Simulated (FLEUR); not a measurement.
# Collinear magnetic orders of Gd2SeO2 with FLEUR, part 2 of 3

Aim: find out whether Gd2SeO2 carries moments, and which collinear order costs least.

FLEUR MaX-R8.1; PBE with U = 6.7 eV, J = 0.7 eV on Gd f; all-electron FLAPW, Dirac cores, scalar-relativistic bands.

So far, largest spin moment in the muffin-tin sphere (μB): step 2 (run 1 (ferro ++)) 7.00.

### 3. Order 2, typed as antiferro +-

Reversing part of the moments tests the sign of the couplings between them.

Contents of inp.xml:

```
<?xml version="1.0" encoding="UTF-8" standalone="no"?>
<fleurInput fleurInputVersion="0.39">
   <comment>
      Gd2SeO2
   </comment>
   <calculationSetup>
      <cutoffs Kmax="4.0" Gmax="12.0" GmaxXC="12.0" numbands="0"/>
      <scfLoop itmax="130" minDistance="0.0001" maxIterBroyd="15" imix="Anderson" alpha="0.05" precondParam="0.0" spinf="2.0" sdNocoIR="T"/>
      <coreElectrons ctail="T" frcor="F" kcrel="0" coretail_lmax="0"/>
      <xcFunctional name="pbe" relativisticCorrections="F"/>
      <magnetism jspins="2"/>
      <soc l_soc="F" theta="0.0" phi="0.0" spav="F"/>
      <expertModes spex="0" secvar="F"/>
      <geometryOptimization l_f="F" forcealpha="1.0" forcemix="BFGS" epsdisp="0.00001" epsforce="0.00001"/>
      <ldaU l_linMix="F" mixParam="0.05" spinf="1.0"/>
   </calculationSetup>
   <cell>
      <bzIntegration valenceElectrons="64.0" mode="hist" fermiSmearingEnergy="0.00110248">
         <kPointListSelection listName="default-1"/>
         <xi:include xmlns:xi="http://www.w3.org/2001/XInclude" href="kpts.xml"> </xi:include>
      </bzIntegration>
      <xi:include xmlns:xi="http://www.w3.org/2001/XInclude" href="sym.xml"> </xi:include>
      <bulkLattice scale="1.0">
         <bravaisMatrix>
            <row-1>    7.3189092806135942    -0.0000000000188973     0.0000000000000000</row-1>
            <row-2>   -3.6594546403067971     6.3383613650155484     0.0000000000000000</row-2>
            <row-3>    0.0000000000000000     0.0000000000000000    12.9521828580083991</row-3>
         </bravaisMatrix>
      </bulkLattice>
   </cell>
   <atomSpecies>
      <species name="Gadolinium7.000" element="Gd" atomicNumber="64">
         <mtSphere radius="2.66" gridPoints="879" logIncrement="0.015"/>
         <atomicCutoffs lmax="10" lnonsphr="8"/>
         <electronConfig flipSpins="F">
            <coreConfig>(1s1/2) (2s1/2) (2p1/2) (2p3/2) (3s1/2) (3p1/2) (3p3/2) (4s1/2) (3d3/2) (3d5/2) (4p1/2) (4p3/2) (4d3/2) (4d5/2)</coreConfig>
            <valenceConfig>(5s1/2) (5p1/2) (5p3/2) (6s1/2) (4f5/2) (4f7/2) (5d3/2) (5d5/2)</valenceConfig>
            <stateOccupation state="(4f5/2)" spinUp="2.5" spinDown="0.5"/>
            <stateOccupation state="(4f7/2)" spinUp="4.0" spinDown="0.0"/>
            <stateOccupation state="(5d3/2)" spinUp="0.4" spinDown="0.0"/>
            <stateOccupation state="(5d5/2)" spinUp="0.6" spinDown="0.0"/>
         </electronConfig>
         <energyParameters s="6" p="6" d="5" f="4"/>
         <ldaU l="3" U="6.7" J="0.7" l_amf="F"/>
         <lo type="SCLO" l="0" n="5" eDeriv="0"/>
         <lo type="SCLO" l="1" n="5" eDeriv="0"/>
      </species>
      <species name="Gadolinium-7.000" element="Gd" atomicNumber="64">
         <mtSphere radius="2.66" gridPoints="879" logIncrement="0.015"/>
         <atomicCutoffs lmax="10" lnonsphr="8"/>
         <electronConfig flipSpins="F">
            <coreConfig>(1s1/2) (2s1/2) (2p1/2) (2p3/2) (3s1/2) (3p1/2) (3p3/2) (4s1/2) (3d3/2) (3d5/2) (4p1/2) (4p3/2) (4d3/2) (4d5/2)</coreConfig>
            <valenceConfig>(5s1/2) (5p1/2) (5p3/2) (6s1/2) (4f5/2) (4f7/2) (5d3/2) (5d5/2)</valenceConfig>
            <stateOccupation state="(4f5/2)" spinUp="0.5" spinDown="2.5"/>
            <stateOccupation state="(4f7/2)" spinUp="0.0" spinDown="4.0"/>
            <stateOccupation state="(5d3/2)" spinUp="0.0" spinDown="0.4"/>
            <stateOccupation state="(5d5/2)" spinUp="0.0" spinDown="0.6"/>
         </electronConfig>
         <energyParameters s="6" p="6" d="5" f="4"/>
         <ldaU l="3" U="6.7" J="0.7" l_amf="F"/>
         <lo type="SCLO" l="0" n="5" eDeriv="0"/>
         <lo type="SCLO" l="1" n="5" eDeriv="0"/>
      </species>
      <species name="Selenium (Se)" element="Se" atomicNumber="34">
         <mtSphere radius="2.8" gridPoints="925" logIncrement="0.014"/>
         <atomicCutoffs lmax="10" lnonsphr="8"/>
         <electronConfig flipSpins="F">
            <coreConfig>(1s1/2) (2s1/2) (2p1/2) (2p3/2) (3s1/2) (3p1/2) (3p3/2)</coreConfig>
            <valenceConfig>(4s1/2) (3d3/2) (3d5/2) (4p1/2) (4p3/2)</valenceConfig>
            <stateOccupation state="(4p1/2)" spinUp="0.666667" spinDown="0.666667"/>
            <stateOccupation state="(4p3/2)" spinUp="1.333333" spinDown="1.333333"/>
         </electronConfig>
         <energyParameters s="4" p="4" d="3" f="4"/>
      </species>
      <species name="Oxygen (O)" element="O" atomicNumber="8">
         <mtSphere radius="1.5" gridPoints="497" logIncrement="0.021"/>
         <atomicCutoffs lmax="6" lnonsphr="4"/>
         <electronConfig flipSpins="F">
            <coreConfig>(1s1/2)</coreConfig>
            <valenceConfig>(2s1/2) (2p1/2) (2p3/2)</valenceConfig>
            <stateOccupation state="(2p1/2)" spinUp="0.666667" spinDown="0.666667"/>
            <stateOccupation state="(2p3/2)" spinUp="1.333333" spinDown="1.333333"/>
         </electronConfig>
         <energyParameters s="2" p="2" d="3" f="4"/>
      </species>
   </atomSpecies>
   <atomGroups>
      <atomGroup species="Gadolinium7.000">
         <relPos label="                   1">1.000/3.000 -1.000/3.000 .2900000000</relPos>
         <force calculate="T" relaxXYZ="TTT"/>
      </atomGroup>
      <atomGroup species="Gadolinium-7.000">
         <relPos label="                   2">-1.000/3.000 1.000/3.000 -.2900000000</relPos>
         <force calculate="T" relaxXYZ="TTT"/>
      </atomGroup>
      <atomGroup species="Selenium (Se)">
         <relPos label="                   3">.0000000000 .0000000000 .0000000000</relPos>
         <force calculate="T" relaxXYZ="TTT"/>
      </atomGroup>
      <atomGroup species="Oxygen (O)">
         <relPos label="                   4">1.000/3.000 -1.000/3.000 -.3800000000</relPos>
         <force calculate="T" relaxXYZ="TTT"/>
      </atomGroup>
      <atomGroup species="Oxygen (O)">
         <relPos label="                   5">-1.000/3.000 1.000/3.000 .3800000000</relPos>
         <force calculate="T" relaxXYZ="TTT"/>
      </atomGroup>
   </atomGroups>
   <output dos="F" band="F" slice="F">
      <bandDOS minEnergy="-.5*Htr" maxEnergy="0.5*Htr" sigma="0.015" storeEVData="T"/>
      <plotting iplot="0" polar="F">
         <plot TwoD="T" vec1="  1.0  0.0  0.0" vec2="  0.0  1.0  0.0" vec3="  0.0  0.0  1.0" zero="  0.0  0.0  0.0" file="plot"/>
      </plotting>
      <moessbauerParams electricFieldGradient="F" isomerShift="F" coreHyperfine="F" valenceHyperfine="F"/>
   </output>
</fleurInput>
```

Contents of crystal.txt:

```
Gd2SeO2
&input film=F cartesian=F /
3.87300000002  -0.00000000001  0.00000000000
-1.93650000001  3.35411638888  0.00000000000
0.00000000000  0.00000000000  6.85400000000
1.8897261246
1.0 1.0 1.0

5
64 0.33333333333  0.66666666667  0.29000000000 : 7.000
64 0.66666666667  0.33333333333  0.71000000000 : -7.000
34 0.00000000000  0.00000000000  0.00000000000
8 0.33333333333  0.66666666667  0.62000000000
8 0.66666666667  0.33333333333  0.38000000000

&kpt div1=6 div2=6 div3=6 gamma=T /
```

Started as:

```
$ OMP_NUM_THREADS=1 inpgen -f crystal.txt > inpgen.log  # inp.xml is then edited as shown
$ OMP_NUM_THREADS=1 mpirun -n 4 fleur_MPI > fleur.log
```

The log of the run:

```text
[banner, memory and clock lines left out]
Welcome to FLEUR        (www.flapw.de)
      MaX-Release 8.1          (www.max-centre.eu)

 ========== k-point set info ==========
 Selected k-point list: default-1
 k-point list type: mesh
 0 x 0 x 0
 Number of k points: 36

 ------------Calculation Setup---------------------------
 Number of PE/node        :            4
 Number of OMP-threads    :            1
 k-points in parallel     :            4
 pe's per k-point         :            1
 No of k-point loops      :            9
 Eigenvalue solver        :       lapack
 Number of basis functions:          695
 Approximate size of matrices (H+S) per k-point:         0.014 GB
 Iteration:     1   Distance:      23.72633308 me/bohr^3
 Iteration:     2   Distance:      22.72594494 me/bohr^3
 Iteration:     3   Distance:      15.84811387 me/bohr^3
 Iteration:     4   Distance:      13.74306926 me/bohr^3
 Iteration:     5   Distance:       2.57529735 me/bohr^3
 Iteration:     6   Distance:       0.96836037 me/bohr^3
 Iteration:     7   Distance:       0.78027013 me/bohr^3
 Iteration:     8   Distance:       0.29334008 me/bohr^3
 Iteration:     9   Distance:       0.26811533 me/bohr^3
 Iteration:    10   Distance:       0.05812994 me/bohr^3
 Iteration:    11   Distance:       0.02255763 me/bohr^3
 Iteration:    12   Distance:       0.03180588 me/bohr^3
 Iteration:    13   Distance:       0.01184912 me/bohr^3
 Iteration:    14   Distance:       0.01027219 me/bohr^3
 Iteration:    15   Distance:       0.00247082 me/bohr^3
 Iteration:    16   Distance:       0.00230188 me/bohr^3
 Iteration:    17   Distance:       0.00185200 me/bohr^3
 Iteration:    18   Distance:       0.00053576 me/bohr^3
 Iteration:    19   Distance:       0.00027498 me/bohr^3
 Iteration:    20   Distance:       0.00012588 me/bohr^3
 Iteration:    21   Distance:       0.00010957 me/bohr^3
 Iteration:    22   Distance:       0.00002564 me/bohr^3

 ********************************************************************
 Run finished successfully
 Stop message:
   all done
 ********************************************************************

--- out.xml (last complete iteration) ---
<iteration numberForCurrentRun="   22" overallNumber="   22">
         [... left out ...]
         <bandgap value="2.5443978076" units="eV"/>
         <sumValenceSingleParticleEnergies value="-20.0252049208" units="Htr"/>
         <FermiEnergy value="0.3194694759" units="Htr"/>
         <valenceDensity>
            <mtCharges spin="1">
               <mtCharge atomType="1" total="11.4204385" s="1.0581177" p="2.9692595" d="0.3823005" f="6.9952445"/>
               <mtCharge atomType="2" total="4.4089612" s="1.0501978" p="2.9435878" d="0.3206933" f="0.0788381"/>
               <mtCharge atomType="3" total="7.8744910" s="0.8951276" p="1.9606803" d="5.0078352" f="0.0076121"/>
               <mtCharge atomType="4" total="2.4410196" s="0.7494563" p="1.6888394" d="0.0023249" f="0.0003384"/>
               <mtCharge atomType="5" total="2.4246660" s="0.7477322" p="1.6739774" d="0.0025117" f="0.0003753"/>
            </mtCharges>
            <mtCharges spin="2">
               <mtCharge atomType="1" total="4.4089612" s="1.0501978" p="2.9435878" d="0.3206933" f="0.0788381"/>
               <mtCharge atomType="2" total="11.4204385" s="1.0581177" p="2.9692595" d="0.3823005" f="6.9952445"/>
               <mtCharge atomType="3" total="7.8744910" s="0.8951276" p="1.9606803" d="5.0078352" f="0.0076121"/>
               <mtCharge atomType="4" total="2.4246660" s="0.7477322" p="1.6739774" d="0.0025117" f="0.0003753"/>
               <mtCharge atomType="5" total="2.4410196" s="0.7494563" p="1.6888394" d="0.0023249" f="0.0003384"/>
            </mtCharges>
            <spinDependentCharge spin="1" total="32.0000000" interstitial="3.4304236" mtSpheres="28.5695764"/>
            <spinDependentCharge spin="2" total="32.0000000" interstitial="3.4304236" mtSpheres="28.5695764"/>
            <totalCharge value="64.0000000000"/>
         </valenceDensity>
         [... left out ...]
         <magneticMomentsInMTSpheres units="muBohr">
            <globalMagMoment atomType="1" vec="0.00000   0.00000   7.01148"/>
            <localMagMoment atomType="1" vec="0.00000   0.00000   7.01148"/>
            <globalMagMoment atomType="2" vec="0.00000   0.00000  -7.01148"/>
            <localMagMoment atomType="2" vec="0.00000   0.00000  -7.01148"/>
            <globalMagMoment atomType="3" vec="0.00000   0.00000   0.00000"/>
            <localMagMoment atomType="3" vec="0.00000   0.00000   0.00000"/>
            <globalMagMoment atomType="4" vec="0.00000   0.00000   0.01635"/>
            <localMagMoment atomType="4" vec="0.00000   0.00000   0.01635"/>
            <globalMagMoment atomType="5" vec="0.00000   0.00000  -0.01635"/>
            <localMagMoment atomType="5" vec="0.00000   0.00000  -0.01635"/>
         </magneticMomentsInMTSpheres>
         [... left out ...]
         <totalEnergy value="   -25142.2293569278" units="Htr">
            <sumOfEigenvalues value="   -15354.2035119459">
               <coreElectrons value="-15334.1783070251"/>
               <valenceElectrons value="-20.0252049208"/>
            </sumOfEigenvalues>
            <densityCoulombPotentialIntegral value="-41804.6798883218"/>
            <densityEffectivePotentialIntegral value="-42596.2137526960"/>
            <chargeDenXCDenIntegral value="-606.2059657416"/>
            <FockExchangeEnergyValence value="0.0000000000"/>
            <FockExchangeEnergyCore value="0.0000000000"/>
         [... left out ...]
            <dftUCorrection value="-1.5416204867"/>
            <tkbTimesEntropy value="0.0000000000"/>
            <freeEnergy value="-25142.2293569278"/>
            <extrapolationTo0K value="-25142.2293569278"/>
         </totalEnergy>
         [... left out ...]
         <ldaUDensityMatrixConvergence>
            <distance spin="1" distance="0.000000"/>
            <distance spin="2" distance="0.000000"/>
         </ldaUDensityMatrixConvergence>
         <densityConvergence units="me/bohr^3">
            <chargeDensity spin="1" distance="0.0000176040"/>
            <chargeDensity spin="2" distance="0.0000176040"/>
            <overallChargeDensity distance="0.0000256434"/>
            <spinDensity distance="0.0000241249"/>
         </densityConvergence>
      </iteration>
```

Run time: 77 s. Hardware: 4 MPI ranks of AMD EPYC 9R45, shared host; peak memory 0.54 GiB; 5.1 min of CPU time.

Spin moment in the muffin-tin sphere by atom:

```tsv
atom	spin moment in the muffin-tin sphere (μB)
Gd1	7.01
Gd2	-7.01
Se3	0.00
O4	0.02
O5	-0.02
```

Read from the output:

* free energy: -684154.9141 eV
* program's band gap on this mesh (in a metal only a level spacing): 2.544 eV
* magnetization: 0 μB
* final state: antiferromagnetic

It lies 2.45 meV a seeded atom under the first start, and its largest moment is 7.01 μB against 7.00 μB.

### 4. Energies of the orders

Free energies are divided by the number of seeded atoms.

Orders:

```tsv
start	final state	typed order kept	energy over the lowest (meV a seeded atom)	largest sphere moment (μB)	net moment (μB a primitive cell)	mesh matched	CPU time (s)
ferro ++	ferromagnetic	yes	2.446	7.004	14	yes	164
antiferro +-	antiferromagnetic	yes	0	7.011	0	yes	305.4
```

[end of part 2 of 3]

[Logs and program files are shortened in this print: banners, set-up blocks, solver, clock and traceback lines can be left out without a mark of their own.]

[Logs are printed without paths, hosts, clocks, repeated set-up lines and the standing remarks that a program may print on its own settings, such as how far it seeks lower states.]

[Hosts, paths, dates, database ids (printed as entryN), source tags and the programs' standing remarks are cut or masked in the printed files.]

[Where a cell is said to come from a database of computed structures, the database is the Materials Project.]
